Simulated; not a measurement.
# AlN: band edges against volume, part 2 of 3

How do the gap and the masses of AlN follow its volume? The cell was relaxed beforehand at this level; its volume lies 0.5 % under that of the starting entry.

DFT r2SCAN, scalar-relativistic, plane waves, PAW; PAW set soft_1.

So far, gap on the ground-state mesh (eV): step 2 (tighter thresholds) 4.87; step 4 (band edges, V/V0 = 1) 4.87; step 6 (band edges, V/V0 = 0.98) 5.05; step 8 (band edges, V/V0 = 1.02) 4.70.

The database entry behind the starting cell differs from later determinations by our own check (inner coordinate u about 0.002 short), so it need not match the best structure at ambient conditions.

## Step 9: Cell, V/V0 = 0.96

The cell differs from the one that the last finished run ended in (a 3.126 → 3.065 Å, b 3.126 → 3.065 Å, c 5.015 → 4.910 Å).

The input, input.yaml:

```yaml
crystal:
  lattice:
    - [3.0646117122, 0.0, 0.0]
    - [-1.5323058561, 2.6540315955, 0.0]
    - [0.0, 0.0, 4.9104112212]
  atoms:
    - { symbol: Al, position: [0.3333333333, 0.6666666667, -0.0008294991] }
    - { symbol: Al, position: [0.6666666667, 0.3333333333, 0.4991705009] }
    - { symbol: "N", position: [0.3333333333, 0.6666666667, 0.3808294991] }
    - { symbol: "N", position: [0.6666666667, 0.3333333333, 0.8808294991] }
kpoints:
  mp_grid: { grid: [6, 6, 4] }
hamiltonian:
  xc: r2scan
  pseudopotentials: { kind: paw, paw: { folder: soft_1 } }
scf:
  occupations: { method: gaussian, width: 0.02 }
output:
  forces: true
  stress: true
  eigenvalues: true
basis:
  ecutwfc: 600.0
relax:
  adjacent_minimum: "off"
  f_tol: 0.001
  max_steps: 60
  cell: { stress_tol: 0.02, fix: [volume] }
```

Started as:

```bash
$ dft run input.yaml --threads 4 --pin off --max-ram 9216MiB --backend cpu --events-out ev --progress --plain --runs-dir out
```

Numbers of over 12 decimals in the logs are rounded to 6 here.

Output:

```text
[...]
Crystal: 4 atoms, lattice volume = 39.939 Å³
Basis set: ecut = 600 eV, 1327 PW (Γ), exchange–correlation on 100×100×160 points (64 copies of the dense FFT grid, shifted against one another)
Bands: 12, of which v1, the nominal top of the filled ones, is band 8 counted from 1 (7 counted from 0)
Symmetry: 12 space group operations
[...]
--- Relaxed structure (4 steps of the walk, 4 accepted, 1 SCFs on fresh bases) ---
[...]
cell:  # Å, volume = 39.9392 Å³
    - [3.067595, 0.0, 0]
    - [-1.533798, 2.656616, 0]
    - [0, 0.0, 4.900863]
  atoms:
    - { symbol: Al, position: [0.333333, 0.666667, -0.0012501] }
    - { symbol: Al, position: [0.666667, 0.333333, 0.498750] }
    - { symbol: N, position: [0.333333, 0.666667, 0.381250] }
    - { symbol: N, position: [0.666667, 0.333333, 0.881250] }
[key lines of the parts left out:]
SCF converged after 4 iterations
Free energy (F): -1856.928352 eV
Fermi energy:    10.004373 eV
P = ⅓ Tr σ = 9.2623 GPa (92.623 kbar)
```

It took 33 s on 4 threads of Intel Xeon at 2.50GHz (Skylake/Cascade Lake), shared host; peak memory 0.46 GiB; 39 s of CPU time.

The steps of the relaxation:

```
step  energy less that of the first step (eV)  largest force component (eV/Å)  pressure (GPa)  volume (Å³)
   1                                   0.0000                          0.0182            9.31        39.94
   2                                  -0.0002                          0.0151            9.28        39.94
   3                                  -0.0002                          0.0086            9.26        39.94
   4                                  -0.0002                          0.0001            9.26        39.94
  5*                                  -0.0002                          0.0001            9.26        39.94
```

Relaxation steps marked * repeat the geometry before them on a plane-wave basis chosen anew for their cell, so energy and pressure can jump there.

Forces are held to the 12 operations that the run works with; a distortion that breaks them can't arise in this run.

```
conventional cell, symmetrised  before  after  change
                         a (Å)   3.065  3.068  +0.1 %
                         b (Å)   3.065  3.068  +0.1 %
                         c (Å)   4.910  4.901  -0.2 %
              volume (Å³/atom)    9.98   9.98  +0.0 %
```

Final coordinates:

```cif
data_structure
_symmetry_space_group_name_H-M 'P 1'
_symmetry_Int_Tables_number 1
_cell_length_a 3.0676
_cell_length_b 3.0676
_cell_length_c 4.9009
_cell_angle_alpha 90.000
_cell_angle_beta 90.000
_cell_angle_gamma 120.000
_cell_volume 39.94
loop_
_atom_site_label
_atom_site_type_symbol
_atom_site_fract_x
_atom_site_fract_y
_atom_site_fract_z
_atom_site_occupancy
Al1 Al 0.33333 0.66667 0.99875 1
Al2 Al 0.66667 0.33333 0.49875 1
N3 N 0.33333 0.66667 0.38125 1
N4 N 0.66667 0.33333 0.88125 1
```

The pressure is 9.26 GPa.

## Step 10: Band edges, V/V0 = 0.96

The input, input.yaml:

```yaml
crystal:
  lattice:
    - [3.0675954695, 0.0, 0.0]
    - [-1.5337977347, 2.6566156051, 0.0]
    - [0.0, 0.0, 4.90086345]
  atoms:
    - { symbol: Al, position: [0.3333333333, 0.6666666667, -0.001250097] }
    - { symbol: Al, position: [0.6666666667, 0.3333333333, 0.498749903] }
    - { symbol: "N", position: [0.3333333333, 0.6666666667, 0.381250097] }
    - { symbol: "N", position: [0.6666666667, 0.3333333333, 0.881250097] }
kpoints:
  mp_grid: { grid: [6, 6, 4] }
hamiltonian:
  xc: r2scan
  pseudopotentials: { kind: paw, paw: { folder: soft_1 } }
scf:
  occupations: { method: gaussian, width: 0.01 }
  n_extra_bands: 10
output:
  eigenvalues: true
  eigenstates:
    kpoints:
      - [0.0, 0.0, 0.0]
      - [0.003905784, -0.001952892, 0.0]
      - [0.0, 0.003382508, 0.0]
      - [0.0, 0.0, 0.006239973]
      - [0.002761806, 0.001010891, 0.0]
      - [0.002761806, -0.003772698, 0.0]
      - [0.002761806, -0.001380903, 0.004412327]
      - [0.002761806, -0.001380903, -0.004412327]
      [... 98 more points cut here ...]
basis:
  ecutwfc: 600.0
checkpoint:
  read: start.run
  write: ck
  compress: false
  write_wavefunctions: false
  write_every: 100000
```

Output:

```text
[...]
Crystal: 4 atoms, lattice volume = 39.939 Å³
Basis set: ecut = 600 eV, 1327 PW (Γ), exchange–correlation on 100×100×160 points (64 copies of the dense FFT grid, shifted against one another)
Bands: 18, of which v1, the nominal top of the filled ones, is band 8 counted from 1 (7 counted from 0)
Symmetry: 12 space group operations
[...]
k-points: 21 of 144 (time reversal used)
[...]
--- Band table (eV; the first three rows and the last of 21) ---
  k-point 0: bands = [... 4 lower, 6.4389, 7.1186, 7.1186, 7.3884, 12.6203, 15.2368, 19.3487, 19.6821, ... 6 higher]
  k-point 1: bands = [... 4 lower, 6.5334, 6.5334, 7.0141, 7.0141, 13.5815, 15.3457, 18.9885, 19.6324, ... 6 higher]
  k-point 2: bands = [... 4 lower, 6.7687, 6.7687, 6.7687, 6.7687, 14.9620, 14.9620, 19.0529, 19.0529, ... 6 higher]
  k-point 20: bands = [... 4 lower, 3.2893, 3.2893, 6.5588, 6.5588, 15.6768, 15.6768, 16.2667, 16.2667, ... 6 higher]
[key lines of the parts left out:]
SCF converged after 2 iterations
Free energy (F): -1856.928352 eV
Fermi energy:    10.004373 eV
```

Run time: 12 s. Hardware: 4 threads; peak memory 0.41 GiB.

Principal masses from central differences at 0.008 and 0.03 1/Å; none where several bands meet, where no mass tensor could be fitted or where the gap at the point is too small for a parabola. Band extrema:

```
      band  point  k1  k2  k3  valleys in the zone  degeneracy  E - E_VBM (eV)  direct gap there (eV)  m1 (m_e)  m2 (m_e)  m3 (m_e)  DOS mass of one valley (m_e)  conductivity mass (m_e)  non-parabolicity (1/eV)
conduction      Γ   0   0   0                    1           1           5.232                  5.232     0.313     0.325     0.326                         0.321                    0.321                        -
   valence      Γ   0   0   0                    1           1               0                  5.232      0.26       4.3      4.33                          1.69                    0.696                        -
```

The gap is 5.232 eV, +359 meV against the first member of the series.

## Step 11: Cell, V/V0 = 1.04

The cell differs from the one that the last finished run ended in (a 3.068 → 3.147 Å, b 3.068 → 3.147 Å, c 4.901 → 5.043 Å).

The input, input.yaml:

```yaml
crystal:
  lattice:
    - [3.1474788884, 0.0, 0.0]
    - [-1.5737394442, 2.7257966752, 0.0]
    - [0.0, 0.0, 5.0431888615]
  atoms:
    - { symbol: Al, position: [0.3333333333, 0.6666666667, -0.0008294991] }
    - { symbol: Al, position: [0.6666666667, 0.3333333333, 0.4991705009] }
    - { symbol: "N", position: [0.3333333333, 0.6666666667, 0.3808294991] }
    - { symbol: "N", position: [0.6666666667, 0.3333333333, 0.8808294991] }
kpoints:
  mp_grid: { grid: [6, 6, 4] }
hamiltonian:
  xc: r2scan
  pseudopotentials: { kind: paw, paw: { folder: soft_1 } }
scf:
  occupations: { method: gaussian, width: 0.02 }
output:
  forces: true
  stress: true
  eigenvalues: true
basis:
  ecutwfc: 600.0
relax:
  adjacent_minimum: "off"
  f_tol: 0.001
  max_steps: 60
  cell: { stress_tol: 0.02, fix: [volume] }
```

Output:

```text
[...]
Crystal: 4 atoms, lattice volume = 43.267 Å³
Basis set: ecut = 600 eV, 1449 PW (Γ), exchange–correlation on 108×108×180 points (64 copies of the dense FFT grid, shifted against one another)
Bands: 12, of which v1, the nominal top of the filled ones, is band 8 counted from 1 (7 counted from 0)
Symmetry: 12 space group operations
[...]
--- Relaxed structure (4 steps of the walk, 4 accepted, 1 SCFs on fresh bases) ---
[...]
cell:  # Å, volume = 43.2675 Å³
    - [3.145092, 0, 0]
    - [-1.572546, 2.723730, 0]
    - [0, 0, 5.050845]
  atoms:
    - { symbol: Al, position: [0.333333, 0.666667, -0.000517378] }
    - { symbol: Al, position: [0.666667, 0.333333, 0.499483] }
    - { symbol: N, position: [0.333333, 0.666667, 0.380517] }
    - { symbol: N, position: [0.666667, 0.333333, 0.880517] }
[key lines of the parts left out:]
SCF converged after 3 iterations
Free energy (F): -1856.933906 eV
Fermi energy:    8.766152 eV
P = ⅓ Tr σ = -7.6483 GPa (-76.483 kbar)
```

The job ended after 36 s (4 threads; peak memory 0.49 GiB).

The pressure is -7.65 GPa.

## Step 12: Band edges, V/V0 = 1.04

The input, input.yaml:

```yaml
crystal:
  lattice:
    - [3.1450923846, 0.0, 0.0]
    - [-1.5725461923, 2.7237299023, 0.0]
    - [0.0, 0.0, 5.0508453332]
  atoms:
    - { symbol: Al, position: [0.3333333333, 0.6666666667, -0.0005173782] }
    - { symbol: Al, position: [0.6666666667, 0.3333333333, 0.4994826218] }
    - { symbol: "N", position: [0.3333333333, 0.6666666667, 0.3805173782] }
    - { symbol: "N", position: [0.6666666667, 0.3333333333, 0.8805173782] }
kpoints:
  mp_grid: { grid: [6, 6, 4] }
hamiltonian:
  xc: r2scan
  pseudopotentials: { kind: paw, paw: { folder: soft_1 } }
scf:
  occupations: { method: gaussian, width: 0.01 }
  n_extra_bands: 10
output:
  eigenvalues: true
  eigenstates:
    kpoints:
      - [0.0, 0.0, 0.0]
      - [0.004004456, -0.002002228, 0.0]
      - [0.0, 0.003467961, 0.0]
      - [0.0, 0.0, 0.006430936]
      - [0.002831578, 0.001036429, 0.0]
      - [0.002831578, -0.003868007, 0.0]
      - [0.002831578, -0.001415789, 0.004547358]
      - [0.002831578, -0.001415789, -0.004547358]
      [... 98 more points cut here ...]
basis:
  ecutwfc: 600.0
checkpoint:
  read: start.run
  write: ck
  compress: false
  write_wavefunctions: false
  write_every: 100000
```

Output:

```text
[...]
Crystal: 4 atoms, lattice volume = 43.267 Å³
Basis set: ecut = 600 eV, 1437 PW (Γ), exchange–correlation on 108×108×180 points (64 copies of the dense FFT grid, shifted against one another)
Bands: 18, of which v1, the nominal top of the filled ones, is band 8 counted from 1 (7 counted from 0)
Symmetry: 12 space group operations
[...]
k-points: 21 of 144 (time reversal used)
[...]
--- Band table (eV; the first three rows and the last of 21) ---
  k-point 0: bands = [... 4 lower, 5.6624, 6.3093, 6.3093, 6.5012, 11.0311, 13.7034, 17.7687, 18.2891, ... 6 higher]
  k-point 1: bands = [... 4 lower, 5.7525, 5.7525, 6.2099, 6.2099, 12.0158, 13.7936, 17.4283, 18.2526, ... 6 higher]
  k-point 2: bands = [... 4 lower, 5.9765, 5.9765, 5.9765, 5.9765, 13.3936, 13.3936, 17.4864, 17.4864, ... 6 higher]
  k-point 20: bands = [... 4 lower, 2.7369, 2.7369, 5.7018, 5.7018, 14.5081, 14.5081, 14.9005, 14.9005, ... 6 higher]
[key lines of the parts left out:]
SCF converged after 2 iterations
Free energy (F): -1856.933906 eV
Fermi energy:    8.766152 eV
```

It took 17 s on 4 threads; peak memory 0.44 GiB.

Principal masses from central differences at 0.008 and 0.03 1/Å; none where several bands meet, where no mass tensor could be fitted or where the gap at the point is too small for a parabola. Band extrema:

```
      band  point  k1  k2  k3  valleys in the zone  degeneracy  E - E_VBM (eV)  direct gap there (eV)  m1 (m_e)  m2 (m_e)  m3 (m_e)  DOS mass of one valley (m_e)  conductivity mass (m_e)  non-parabolicity (1/eV)
conduction      Γ   0   0   0                    1           1            4.53                   4.53     0.281     0.295     0.295                          0.29                     0.29                        -
   valence      Γ   0   0   0                    1           1               0                   4.53     0.243      4.72      4.72                          1.76                    0.662                        -
```

The gap is 4.530 eV, -342 meV against the first member of the series.

## Step 13: Cell, V/V0 = 0.94

The cell differs from the one that the last finished run ended in (a 3.145 → 3.043 Å, b 3.145 → 3.043 Å, c 5.051 → 4.876 Å).

The input, input.yaml:

```yaml
crystal:
  lattice:
    - [3.0431801599, 0.0, 0.0]
    - [-1.52159008, 2.6354713267, 0.0]
    - [0.0, 0.0, 4.8760715577]
  atoms:
    - { symbol: Al, position: [0.3333333333, 0.6666666667, -0.0008294991] }
    - { symbol: Al, position: [0.6666666667, 0.3333333333, 0.4991705009] }
    - { symbol: "N", position: [0.3333333333, 0.6666666667, 0.3808294991] }
    - { symbol: "N", position: [0.6666666667, 0.3333333333, 0.8808294991] }
kpoints:
  mp_grid: { grid: [6, 6, 4] }
hamiltonian:
  xc: r2scan
  pseudopotentials: { kind: paw, paw: { folder: soft_1 } }
scf:
  occupations: { method: gaussian, width: 0.02 }
output:
  forces: true
  stress: true
  eigenvalues: true
basis:
  ecutwfc: 600.0
relax:
  adjacent_minimum: "off"
  f_tol: 0.001
  max_steps: 60
  cell: { stress_tol: 0.02, fix: [volume] }
```

Output:

```text
[...]
Crystal: 4 atoms, lattice volume = 39.107 Å³
Basis set: ecut = 600 eV, 1315 PW (Γ), exchange–correlation on 100×100×160 points (64 copies of the dense FFT grid, shifted against one another)
Bands: 12, of which v1, the nominal top of the filled ones, is band 8 counted from 1 (7 counted from 0)
Symmetry: 12 space group operations
[...]
--- Relaxed structure (4 steps of the walk, 4 accepted, 1 SCFs on fresh bases) ---
[...]
cell:  # Å, volume = 39.1071 Å³
    - [3.048002, 2.8913282516202105e-11, 0]
    - [-1.524001, 2.639647, 0]
    - [0, 0, 4.860657]
  atoms:
    - { symbol: Al, position: [0.333333, 0.666667, -0.00151934] }
    - { symbol: Al, position: [0.666667, 0.333333, 0.498481] }
    - { symbol: N, position: [0.333333, 0.666667, 0.381519] }
    - { symbol: N, position: [0.666667, 0.333333, 0.881519] }
[key lines of the parts left out:]
SCF converged after 4 iterations
Free energy (F): -1856.866602 eV
Fermi energy:    10.345712 eV
P = ⅓ Tr σ = 14.6057 GPa (146.057 kbar)
```

The job ended after 40 s (4 threads; peak memory 0.46 GiB).

The pressure is 14.61 GPa.

## Step 14: Band edges, V/V0 = 0.94

The input, input.yaml:

```yaml
crystal:
  lattice:
    - [3.0480017366, 0.0, 0.0]
    - [-1.5240008683, 2.6396469347, 0.0]
    - [0.0, 0.0, 4.860657027]
  atoms:
    - { symbol: Al, position: [0.3333333333, 0.6666666667, -0.00151934] }
    - { symbol: Al, position: [0.6666666667, 0.3333333333, 0.49848066] }
    - { symbol: "N", position: [0.3333333333, 0.6666666667, 0.38151934] }
    - { symbol: "N", position: [0.6666666667, 0.3333333333, 0.88151934] }
kpoints:
  mp_grid: { grid: [6, 6, 4] }
hamiltonian:
  xc: r2scan
  pseudopotentials: { kind: paw, paw: { folder: soft_1 } }
scf:
  occupations: { method: gaussian, width: 0.01 }
  n_extra_bands: 10
output:
  eigenvalues: true
  eigenstates:
    kpoints:
      - [0.0, 0.0, 0.0]
      - [0.003880836, -0.001940418, 0.0]
      - [0.0, 0.003360903, 0.0]
      - [0.0, 0.0, 0.006188781]
      - [0.002744166, 0.001004434, 0.0]
      - [0.002744166, -0.0037486, 0.0]
      - [0.002744166, -0.001372083, 0.004376129]
      - [0.002744166, -0.001372083, -0.004376129]
      [... 98 more points cut here ...]
basis:
  ecutwfc: 600.0
checkpoint:
  read: start.run
  write: ck
  compress: false
  write_wavefunctions: false
  write_every: 100000
```

Output:

```text
[...]
Crystal: 4 atoms, lattice volume = 39.107 Å³
Basis set: ecut = 600 eV, 1291 PW (Γ), exchange–correlation on 100×100×160 points (64 copies of the dense FFT grid, shifted against one another)
Bands: 18, of which v1, the nominal top of the filled ones, is band 8 counted from 1 (7 counted from 0)
Symmetry: 12 space group operations
[...]
k-points: 21 of 144 (time reversal used)
[...]
--- Band table (eV; the first three rows and the last of 21) ---
  k-point 0: bands = [... 4 lower, 6.6494, 7.3392, 7.3392, 7.6370, 13.0544, 15.6507, 19.7839, 20.0533, ... 6 higher]
  k-point 1: bands = [... 4 lower, 6.7453, 6.7453, 7.2330, 7.2330, 14.0091, 15.7652, 19.4177, 20.0008, ... 6 higher]
  k-point 2: bands = [... 4 lower, 6.9840, 6.9840, 6.9840, 6.9840, 15.3879, 15.3879, 19.4825, 19.4825, ... 6 higher]
  k-point 20: bands = [... 4 lower, 3.4415, 3.4415, 6.7982, 6.7982, 15.9982, 15.9982, 16.6381, 16.6381, ... 6 higher]
[key lines of the parts left out:]
SCF converged after 2 iterations
Free energy (F): -1856.866602 eV
Fermi energy:    10.345711 eV
```

It took 12 s on 4 threads; peak memory 0.41 GiB.

Principal masses from central differences at 0.008 and 0.03 1/Å; none where several bands meet, where no mass tensor could be fitted or where the gap at the point is too small for a parabola. Band extrema:

```
      band  point  k1  k2  k3  valleys in the zone  degeneracy  E - E_VBM (eV)  direct gap there (eV)  m1 (m_e)  m2 (m_e)  m3 (m_e)  DOS mass of one valley (m_e)  conductivity mass (m_e)  non-parabolicity (1/eV)
conduction      Γ   0   0   0                    1           1           5.417                  5.417     0.322     0.331     0.331                         0.328                    0.328                        -
   valence      Γ   0   0   0                    1           1               0                  5.417     0.264      4.21      4.21                          1.67                    0.705                        -
```

The gap is 5.417 eV, +545 meV against the first member of the series.

## Step 15: Cell, V/V0 = 1.06

The cell differs from the one that the last finished run ended in (a 3.048 → 3.168 Å, b 3.048 → 3.168 Å, c 4.861 → 5.075 Å).

The input, input.yaml:

```yaml
crystal:
  lattice:
    - [3.1675270651, 0.0, 0.0]
    - [-1.5837635326, 2.7431589055, 0.0]
    - [0.0, 0.0, 5.0753119497]
  atoms:
    - { symbol: Al, position: [0.3333333333, 0.6666666667, -0.0008294991] }
    - { symbol: Al, position: [0.6666666667, 0.3333333333, 0.4991705009] }
    - { symbol: "N", position: [0.3333333333, 0.6666666667, 0.3808294991] }
    - { symbol: "N", position: [0.6666666667, 0.3333333333, 0.8808294991] }
kpoints:
  mp_grid: { grid: [6, 6, 4] }
hamiltonian:
  xc: r2scan
  pseudopotentials: { kind: paw, paw: { folder: soft_1 } }
scf:
  occupations: { method: gaussian, width: 0.02 }
output:
  forces: true
  stress: true
  eigenvalues: true
basis:
  ecutwfc: 600.0
relax:
  adjacent_minimum: "off"
  f_tol: 0.001
  max_steps: 60
  cell: { stress_tol: 0.02, fix: [volume] }
```

Output:

```text
[...]
Crystal: 4 atoms, lattice volume = 44.100 Å³
Basis set: ecut = 600 eV, 1461 PW (Γ), exchange–correlation on 108×108×180 points (64 copies of the dense FFT grid, shifted against one another)
Bands: 12, of which v1, the nominal top of the filled ones, is band 8 counted from 1 (7 counted from 0)
Symmetry: 12 space group operations
[...]
--- Relaxed structure (4 steps of the walk, 4 accepted, 1 SCFs on fresh bases) ---
[...]
cell:  # Å, volume = 44.0995 Å³
    - [3.164079, 2.8836102417816443e-11, 0]
    - [-1.582040, 2.740173, 0]
    - [0.0, 0, 5.086379]
  atoms:
    - { symbol: Al, position: [0.333333, 0.666667, -0.00039483] }
    - { symbol: Al, position: [0.666667, 0.333333, 0.499605] }
    - { symbol: N, position: [0.333333, 0.666667, 0.380395] }
    - { symbol: N, position: [0.666667, 0.333333, 0.880395] }
[key lines of the parts left out:]
SCF converged after 4 iterations
Free energy (F): -1856.885472 eV
Fermi energy:    8.484266 eV
P = ⅓ Tr σ = -10.9539 GPa (-109.539 kbar)
```

It took 35 s on 4 threads; peak memory 0.49 GiB; 45 s of CPU time.

The pressure is -10.95 GPa.

[end of part 2 of 3]

[Launcher and loader lines and one remark on files are left out of these logs.]

[Logs are printed without paths, hosts, clocks, repeated set-up lines and the standing remarks that a program may print on its own settings, such as how far it seeks lower states.]

[Hosts, paths, dates, database ids (printed as entryN), source tags and the programs' standing remarks are cut or masked in the printed files.]
